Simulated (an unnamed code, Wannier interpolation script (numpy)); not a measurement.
## CuNi: Hall response under strain

Aim: follow the Hall conductivities of CuNi as the cell is strained.

Main program and level: unnamed code; PBE, plane waves, spinors with spin–orbit coupling; Wannier interpolation.

Report form: the programs' logs are mostly left out.

**1. The starting structure**

Symmetry: Cmmm, No. 65, orthorhombic system. The conventional cell has a = 2.574 Å, b = 4.122 Å, c = 4.133 Å, α = 90.00°, β = 90.00°, γ = 90.00°. Nearest to Cu lie 6 Cu at 2.43 to 2.57 Å and 4 Ni at 2.43 Å. Nearest to Ni lie 6 Ni at 2.43 to 2.57 Å and 4 Cu at 2.43 Å. Farther neighbours are not listed.

The cell is taken from the Materials Project. The cell comes from a database of computed structures and need not be a phase that has been made.

**2. SCF on spinors, the unnamed code**

Anomalous and spin Hall currents need spin–orbit coupling here, so the states are spinors from the start. The run fixes the density and the energy scale for the windows of the Wannier step. With the coupling on, the direction of the moments lowers the symmetry and decides which components may be finite. A path through the zone is solved too, as a test for the model.

Starting order: parallel moments, majority spin along (0.00, 0.00, 1.00).

Input file input.yaml:

```yaml
crystal:
  lattice:
    - [1.287150885, -2.061245655, 0.0]
    - [1.287150885, 2.061245655, 0.0]
    - [0.0, 0.0, 4.13314932]
  atoms:
    - { symbol: Cu, position: [0.5, 0.5, 0.5] }
    - { symbol: Ni, position: [0.0, 0.0, 0.0], spin: 1.0, spin_axis: [0.0, 0.0, 1.0] }
kpoints:
  mp_grid: { grid: [9, 9, 5] }
  band_path:
    path:
      - [0.0, 0.0, 0.0]
      - [-0.5, 0.5, 0.0]
      - [-0.3474853649, 0.6525146351, 0.0]
      - [0.3474853649, 0.3474853649, 0.0]
      - [0.0, 0.0, 0.0]
      - [0.0, 0.0, 0.5]
    npoints: 15
scf:
  occupations: { method: fermi_dirac, width: 0.05 }
  n_extra_bands: 17
  max_iter: 120
hamiltonian:
  xc: pbe
  pseudopotentials: { kind: nc_fr }
magnetization:
  noncollinear: true
  spin_orbit: true
basis:
  ecutwfc: 1070.0
output:
  write_bands: true
  eigenvalues: true
checkpoint:
  write: ck
```

Started as:

```bash
$ dft run input.yaml --threads 2 --pin off --max-ram 5120MiB --backend cpu --events-out ev --progress --plain --runs-dir out
```

Elapsed: 88 s, on 2 threads of Arm Neoverse V2, shared host; peak memory 0.65 GiB; 2.9 min of CPU time.

Numbers from this step:

| Property | Result |
| --- | --- |
| Fermi energy | 18.50 eV |
| magnetization | 0 μB |

The moments are lost.

The cutoff lies under the one recommended for these potentials, to save time; total energies need not be converged at it.

**3. The Wannier set**

Hall sums need up to millions of k-points, far too many to solve directly. Wannier functions carry the Hamiltonian from a coarse mesh to any point. States in the frozen window are kept exactly on the mesh, and the wide outer window gives the s and p orbitals states to project on.

Trial orbitals: Cu 4s, Cu 4p, Cu 3d, Ni 4s, Ni 4p and Ni 3d (36 spinor functions). The windows are counted from the Fermi energy of the run before: outer to 48.0 eV above it, frozen to 3.0 eV.

input.yaml, the sections that differ from step 2:

```yaml
kpoints:
  mp_grid: { grid: [9, 9, 5] }
checkpoint:
  read: ck
  post_process_only: true
output:
  wannier:
    kmesh: [6, 6, 4]
    projections:
      - { species: Cu, l: s, shell: 4 }
      - { species: Cu, l: p, shell: 4 }
      - { species: Cu, l: d, shell: 3 }
      - { species: Ni, l: s, shell: 4 }
      - { species: Ni, l: p, shell: 4 }
      - { species: Ni, l: d, shell: 3 }
    seedname: w
    disentanglement: { window: [9.05, 66.5], frozen_window: [9.05, 21.5] }
# crystal, scf, hamiltonian, magnetization, basis: as in step 2
```

The job ended after 2.3 min (2 threads; peak memory 1.6 GiB).

The run warns that some states missed the solver's threshold; the test on the path below shows whether that reached the model.

The run wrote the overlaps, projections and energies for the next step.

**4. Berry-phase sums**

The spin Berry curvature peaks sharply where spin–orbit coupling splits states near the Fermi energy, so the sum is repeated on finer meshes, and a temperature smooths the occupation step.

A script picks the subspace from the projections, lowers the spread by a short descent, and takes spin and orbital operators from the orthonormalised projections. Pairs of states closer than 0.02 eV are damped in the spin and orbital sums (the key broadening serves the optics alone). Meshes are rounded to multiples of the Wannier mesh, and the results are averaged over the point group, which imposes its zeros and equalities. The tops of the windows are set anew from the energies on the Wannier mesh. Vectors are given as (σ_yz, σ_zx, σ_xy). The axis is that of the majority spin, which the programs print as a positive magnetization (up less down electrons); the magnetic moment of electrons points against their spin, so papers that count along it give the other sign.

Input file berry.in:

```
seed = w
model = projections
fermi_energy = 18.50116
temperature = 200
threads = 2
electrons = 21
meshes = 12 12 8  30 30 20  42 42 28
reduce_mesh = true
outer_window = 9.05 66.11
frozen_window = 9.05 21.50
subspace_iterations = 15
spread_steps = 150
start = atomic
broadening = 0.05
bands_file = bands.tsv
path = 0 0 0  -0.5 0.5 0  -0.34748536 0.65251464 0  0.34748536 0.34748536 0  0 0 0  0 0 0.5
check_window = 1.5
```

Started as:

```bash
$ python berry.py berry.in
```

Run time: 35 s. Hardware: 2 threads; peak memory 0.77 GiB; 54 s of CPU time.

Counting electrons on the dense mesh moves the Fermi energy by -30 meV from the typed one; the mesh and smearing of the self-consistent run and the miss of the model all enter. All sums of the script use the moved value.

The model follows the run's bands within 1.5 eV of the Fermi energy to 8.1 meV r.m.s. and 66 meV at worst, inside the 50 and 400 meV that were set as limits.

On the meshes from coarse to fine the spin Hall component z:xy at 200 K reads 721, 1009 and 1336 (hbar/e) S/cm. The last step changes it by about 25 %, so the sum is not converged.

T = 200 K, mesh [42, 42, 28]. The spin Hall conductivity by shift of the Fermi energy, zero at the neutral filling; values in (hbar/e) S/cm:

| shift of the Fermi energy (eV) | z:xy | x:yz | y:zx |
| --- | --- | --- | --- |
| -1.50 | -44.4 | 131 | -82.8 |
| -1.40 | 0.2 | 98 | -165 |
| -1.35 | -49.8 | 96.3 | -207 |
| -1.25 | -156 | -109 | -310 |
| -1.20 | -116 | -95.7 | -107 |
| -1.10 | 12.8 | 150 | 205 |
| -1.00 | -148 | 597 | 330 |
| -0.95 | -333 | 418 | 222 |
| -0.85 | -85 | 19.1 | 189 |
| -0.75 | 103 | 54.3 | 286 |
| -0.70 | 25.7 | 253 | 340 |
| -0.60 | -144 | 495 | 336 |
| -0.55 | -268 | 682 | 402 |
| -0.45 | 252 | 1298 | 598 |
| -0.35 | 381 | 926 | 372 |
| -0.30 | 594 | 726 | 372 |
| -0.20 | 931 | 536 | 412 |
| -0.10 | 1099 | 660 | 466 |
| -0.05 | 1294 | 732 | 482 |
| 0.00 | 1336 | 835 | 458 |
| 0.05 | 1164 | 917 | 504 |
| 0.10 | 863 | 949 | 516 |
| 0.20 | 590 | 683 | 820 |
| 0.30 | 358 | 393 | 614 |
| 0.35 | 301 | 342 | 506 |
| 0.45 | 229 | 285 | 347 |
| 0.55 | 180 | 252 | 337 |
| 0.60 | 152 | 273 | 246 |
| 0.70 | 152 | 206 | 204 |
| 0.75 | 157 | 186 | 197 |
| 0.85 | 139 | 184 | 157 |
| 0.95 | 117 | 140 | 136 |
| 1.00 | 112 | 134 | 128 |
| 1.10 | 100 | 122 | 114 |
| 1.20 | 92.1 | 109 | 103 |
| 1.25 | 92.1 | 105 | 101 |
| 1.35 | 96.2 | 99.1 | 99.6 |
| 1.40 | 207 | 112 | 164 |
| 1.50 | 131 | 93.7 | 115 |

**5. The state with spin–orbit coupling, the unnamed code**

The cell is changed (axial strain +0.020, counted from the unstrained cell), and the chain is run anew.

Starting order: parallel moments, majority spin along (0.00, 0.00, 1.00).

The cell differs from the one that the last finished run ended in (a 2.430 → 2.406 Å, b 2.430 → 2.406 Å, c 4.133 → 4.216 Å).

input.yaml, the sections that differ from step 3:

```yaml
crystal:
  lattice:
    - [1.27446929, -2.04093732, 0.0]
    - [1.27446929, 2.04093732, 0.0]
    - [0.0, 0.0, 4.21581231]
  atoms:
    - { symbol: Cu, position: [0.5, 0.5, 0.5] }
    - { symbol: Ni, position: [0.0, 0.0, 0.0], spin: 1.0, spin_axis: [0.0, 0.0, 1.0] }
kpoints:
  mp_grid: { grid: [10, 10, 5] }
  band_path:
    path:
      - [0.0, 0.0, 0.0]
      - [-0.5, 0.5, 0.0]
      - [-0.3474853655, 0.6525146345, 0.0]
      - [0.3474853655, 0.3474853655, 0.0]
      - [0.0, 0.0, 0.0]
      - [0.0, 0.0, 0.5]
    npoints: 15
output:
  write_bands: true
  eigenvalues: true
checkpoint:
  write: ck
# scf, hamiltonian, magnetization, basis: as in step 3
```

Started as:

```bash
$ dft run input.yaml --threads 2 --pin off --max-ram 5120MiB --backend cpu --events-out ev --progress --plain --runs-dir out
```

The job ended after 85 s (2 threads; peak memory 0.72 GiB; 2.8 min of CPU time).

This step gave:

```
Fermi energy  : 18.50 eV
magnetization : 0.2394 μB
```

The largest moment ends at 0.26 μB, far under the largest typed one.

**6. Wannier functions**

The Wannier step is made anew for this run.

Trial orbitals: Cu 4s, Cu 4p, Cu 3d, Ni 4s, Ni 4p and Ni 3d (36 spinor functions). The windows are counted from the Fermi energy of the run before: outer to 48.0 eV above it, frozen to 3.0 eV.

input.yaml, the sections that differ from step 5:

```yaml
kpoints:
  mp_grid: { grid: [10, 10, 5] }
checkpoint:
  read: ck
  post_process_only: true
output:
  wannier:
    kmesh: [6, 6, 3]
    projections:
      - { species: Cu, l: s, shell: 4 }
      - { species: Cu, l: p, shell: 4 }
      - { species: Cu, l: d, shell: 3 }
      - { species: Ni, l: s, shell: 4 }
      - { species: Ni, l: p, shell: 4 }
      - { species: Ni, l: d, shell: 3 }
    seedname: w
    disentanglement:
      window: [9.04, 66.5]
      frozen_window: [9.04, 21.5]
      conv_tol: 1.0e-07
      mix: 1.0
    minimise: true
    conv_tol: 1.0e-05
    max_iter: 1500
    write_tb: true
    ahc: { kmesh: [24, 24, 12], sigma_tolerance_s_per_cm: 25.0 }
# crystal, scf, hamiltonian, magnetization, basis: as in step 5
```

Elapsed: 3.2 min, on 2 threads; peak memory 1.3 GiB.

Numbers from this step:

| Item | Value |
| --- | --- |
| gauge-invariant spread | 18.37 Å² |
| total spread | 23.23 Å² |
| line searches of the spread | 47 |
| subspace iterations | 55 |
| mean miss of frozen states between mesh points | 0.007629 eV |

The run warns that some states missed the solver's threshold; the test on the path below shows whether that reached the model.

**7. Berry-phase sums**

The script again builds its own model from the overlaps and sums it.

Input file berry.in:

```
seed = w
model = projections
fermi_energy = 18.50477
temperature = 200
threads = 2
electrons = 21
moments = 0.000 -0.000 -0.009  -0.000 -0.000 0.257
meshes = 18 18 9  30 30 15  48 48 24
reduce_mesh = true
outer_window = 9.04 66.09
frozen_window = 9.04 21.50
subspace_iterations = 15
spread_steps = 150
start = atomic
broadening = 0.1
plane = -0.5 -0.0 -0.5  1 0 0  0 0 1
plane_points = 61
node_window = 0.2
node_mesh = 14
tight_binding_limit = true
bands_file = bands.tsv
path = 0 0 0  -0.5 0.5 0  -0.34748537 0.65251463 0  0.34748537 0.34748537 0  0 0 0  0 0 0.5
check_window = 1.5
```

Started as:

```bash
$ python berry.py berry.in
```

The job ended after 44 s (2 threads; peak memory 0.53 GiB; 69 s of CPU time).

The model follows the run's bands within 1.5 eV of the Fermi energy to 10 meV r.m.s. and 91 meV at worst, inside the 50 and 400 meV that were set as limits.

On the meshes from coarse to fine the Hall conductivity along the spin axis at 200 K reads 269, 295 and 311 S/cm. The last step changes it by about 5 %, in the same direction as the step before and not much less, so it is still drifting.

On the meshes from coarse to fine the spin Hall component z:xy at 200 K reads 648, 813 and 716 (hbar/e) S/cm. The last step changes it by about 13 %, so the sum is not converged.

**8. The state with spin–orbit coupling, the unnamed code**

The cell is changed (volume strain -0.060, counted from the unstrained cell), and the chain is run anew.

Starting order: parallel moments, majority spin along (0.00, 0.00, 1.00).

The cell differs from the one that the last finished run ended in (a 2.406 → 2.381 Å, b 2.406 → 2.381 Å, c 4.216 → 4.049 Å).

input.yaml, the sections that differ from step 6:

```yaml
crystal:
  lattice:
    - [1.26087513, -2.01916761, 0.0]
    - [1.26087513, 2.01916761, 0.0]
    - [0.0, 0.0, 4.04877566]
  atoms:
    - { symbol: Cu, position: [0.5, 0.5, 0.5] }
    - { symbol: Ni, position: [0.0, 0.0, 0.0], spin: 1.0, spin_axis: [0.0, 0.0, 1.0] }
kpoints:
  mp_grid: { grid: [10, 10, 5] }
  band_path:
    path:
      - [0.0, 0.0, 0.0]
      - [-0.5, 0.5, 0.0]
      - [-0.3474853654, 0.6525146346, 0.0]
      - [0.3474853654, 0.3474853654, 0.0]
      - [0.0, 0.0, 0.0]
      - [0.0, 0.0, 0.5]
    npoints: 15
output:
  write_bands: true
  eigenvalues: true
checkpoint:
  write: ck
# scf, hamiltonian, magnetization, basis: as in step 6
```

Started as:

```bash
$ dft run input.yaml --threads 2 --pin off --max-ram 5120MiB --backend cpu --events-out ev --progress --plain --runs-dir out
```

The job ended after 82 s (2 threads; peak memory 0.7 GiB).

Numbers from this step:

| Property | Result |
| --- | --- |
| Fermi energy | 20.00 eV |
| magnetization | 0.2245 μB |

The largest moment ends at 0.24 μB, far under the largest typed one.

**9. Overlaps and projections**

Trial orbitals: Cu 4s, Cu 4p, Cu 3d, Ni 4s, Ni 4p and Ni 3d (36 spinor functions). The windows are counted from the Fermi energy of the run before: outer to 48.0 eV above it, frozen to 3.0 eV.

input.yaml, the sections that differ from step 8:

```yaml
kpoints:
  mp_grid: { grid: [10, 10, 5] }
checkpoint:
  read: ck
  post_process_only: true
output:
  wannier:
    kmesh: [6, 6, 4]
    projections:
      - { species: Cu, l: s, shell: 4 }
      - { species: Cu, l: p, shell: 4 }
      - { species: Cu, l: d, shell: 3 }
      - { species: Ni, l: s, shell: 4 }
      - { species: Ni, l: p, shell: 4 }
      - { species: Ni, l: d, shell: 3 }
    seedname: w
    disentanglement: { window: [10.07, 68.0], frozen_window: [10.07, 23.0] }
# crystal, scf, hamiltonian, magnetization, basis: as in step 8
```

Elapsed: 78 s, on 2 threads; peak memory 1 GiB; 2.5 min of CPU time.

The run warns that some states missed the solver's threshold; the test on the path below shows whether that reached the model.

The run wrote the overlaps, projections and energies for the next step.

**10. Interpolation on dense meshes**

Input file berry.in:

```
seed = w
model = projections
fermi_energy = 19.99763
temperature = 200
threads = 2
electrons = 21
moments = -0.000 0.000 -0.008  0.000 -0.000 0.240
meshes = 12 12 8  30 30 20  48 48 32
reduce_mesh = true
outer_window = 10.07 66.44
frozen_window = 10.07 23.00
subspace_iterations = 15
spread_steps = 150
start = atomic
broadening = 0.05
plane = -0.5 -0.0 -0.5  1 0 0  0 0 1
plane_points = 61
node_window = 0.2
node_mesh = 14
tight_binding_limit = true
bands_file = bands.tsv
path = 0 0 0  -0.5 0.5 0  -0.34748537 0.65251463 0  0.34748537 0.34748537 0  0 0 0  0 0 0.5
check_window = 1.5
```

Started as:

```bash
$ python berry.py berry.in
```

The job ended after 55 s (2 threads; peak memory 0.66 GiB).

The model follows the run's bands within 1.5 eV of the Fermi energy to 8.3 meV r.m.s. and 63 meV at worst, inside the 50 and 400 meV that were set as limits.

On the meshes from coarse to fine the Hall conductivity along the spin axis at 200 K reads -310, 120 and 246 S/cm. The last step changes it by about 51 %, so the sum is not converged.

On the meshes from coarse to fine the spin Hall component z:xy at 200 K reads 763, 761 and 755 (hbar/e) S/cm. The last step changes it by under 1 %, so at the Fermi energy the sum has settled for this model.

**11. Trends**

| run | spin Hall conductivity ((hbar/e) S/cm) | miss along the path near the Fermi energy, r.m.s. (eV) | core-minutes |
| --- | --- | --- | --- |
| unstrained | 1336 | 0.00806 | 8.8 |
| axial strain +0.020 | 716 | 0.0103 | 11 |
| volume strain -0.060 | 755 | 0.00832 | 7.2 |

The runs together, line z:xy. Table of spin Hall conductivity, z:xy by shift of the Fermi energy, zero at the neutral filling; values in (hbar/e) S/cm:

| shift of the Fermi energy (eV) | unstrained | axial strain +0.020 | volume strain -0.060 |
| --- | --- | --- | --- |
| -1.50 | -44.4 | 107 | 70.1 |
| -1.35 | -49.8 | 161 | -110 |
| -1.20 | -116 | 154 | 63.4 |
| -1.05 | -29.7 | -64.4 | -179 |
| -0.95 | -333 | -168 | 23.4 |
| -0.80 | 125 | 157 | 220 |
| -0.65 | -24.6 | 12.9 | 178 |
| -0.50 | 12.9 | 10.7 | 137 |
| -0.35 | 381 | 494 | 640 |
| -0.20 | 931 | 974 | 1014 |
| -0.05 | 1294 | 838 | 763 |
| 0.00 | 1336 | 716 | 755 |
| 0.05 | 1164 | 652 | 708 |
| 0.20 | 590 | 725 | 762 |
| 0.35 | 301 | 406 | 401 |
| 0.50 | 204 | 237 | 238 |
| 0.65 | 155 | 158 | 176 |
| 0.80 | 150 | 127 | 201 |
| 0.95 | 117 | 123 | 125 |
| 1.05 | 106 | 102 | 110 |
| 1.20 | 92.1 | 89.8 | 103 |
| 1.35 | 96.2 | 110 | 159 |
| 1.50 | 131 | 87.4 | 92.7 |

The three components z:xy, x:yz and y:zx, in (ħ/e) S/cm:

```csv
run,z:xy,x:yz,y:zx
unstrained,1336,835,458
axial strain +0.020,716,744,803
volume strain -0.060,755,1039,701
```

**12. What came out**

- spin Hall conductivity z:xy, unstrained: 1336 (hbar/e) S/cm, in doubt
- spin Hall conductivity z:xy, axial strain +0.020: 716 (hbar/e) S/cm, in doubt
- spin Hall conductivity z:xy, volume strain -0.060: 755 (hbar/e) S/cm, in doubt

The component that moves most, z:xy, spans 716 to 1336 (ħ/e) S/cm over the 3 runs whose values stand. Atoms moved with the cell and were not relaxed. At axial strain -0.020 and volume strain +0.060 the moments fell under 0.15 μB, and no Hall sum was made. In doubt for unstrained: the spin Hall value (not converged in the mesh). In doubt for axial strain +0.020: the spin Hall value (not converged in the mesh). In doubt for volume strain -0.060: the Hall value (not converged in the mesh; on the coarsest mesh the averaging over the point group removed a part that isn't small against it) and the spin Hall value (on the coarsest mesh the averaging over the point group removed a part that isn't small against it). The net moments of the self-consistent runs, an atom, are 0.00 μB (unstrained), 0.12 μB (axial strain +0.020), 0.00 μB (axial strain -0.020), 0.11 μB (volume strain -0.060) and 0.00 μB (volume strain +0.060). Some of the Wannier steps also ran the program's own minimisation, which adds to their cost and isn't used in the sums. The runs did not all end in the same magnetic state: non-magnetic (unstrained), weakly magnetic (axial strain +0.020) and weakly magnetic (volume strain -0.060). Axial strain changes the main axis by the stated share at fixed volume. Only the intrinsic part is computed; wherever there are carriers, scattering adds side-jump and skew parts of either sign. The cell comes from a database of computed structures and need not be a phase that has been made.

[Logs and program files are shortened in this print: banners, set-up blocks, solver, clock and traceback lines can be left out without a mark of their own.]

[Logs are printed without paths, hosts, clocks, repeated set-up lines and the standing remarks that a program may print on its own settings, such as how far it seeks lower states.]

[Hosts, paths, dates, database ids (printed as entryN), source tags and the programs' standing remarks are cut or masked in the printed files.]

[Where a cell is said to come from a database of computed structures, the database is the Materials Project.]

[Lattice constants of own cells that a recipe calls measured were typed without a cited source.]
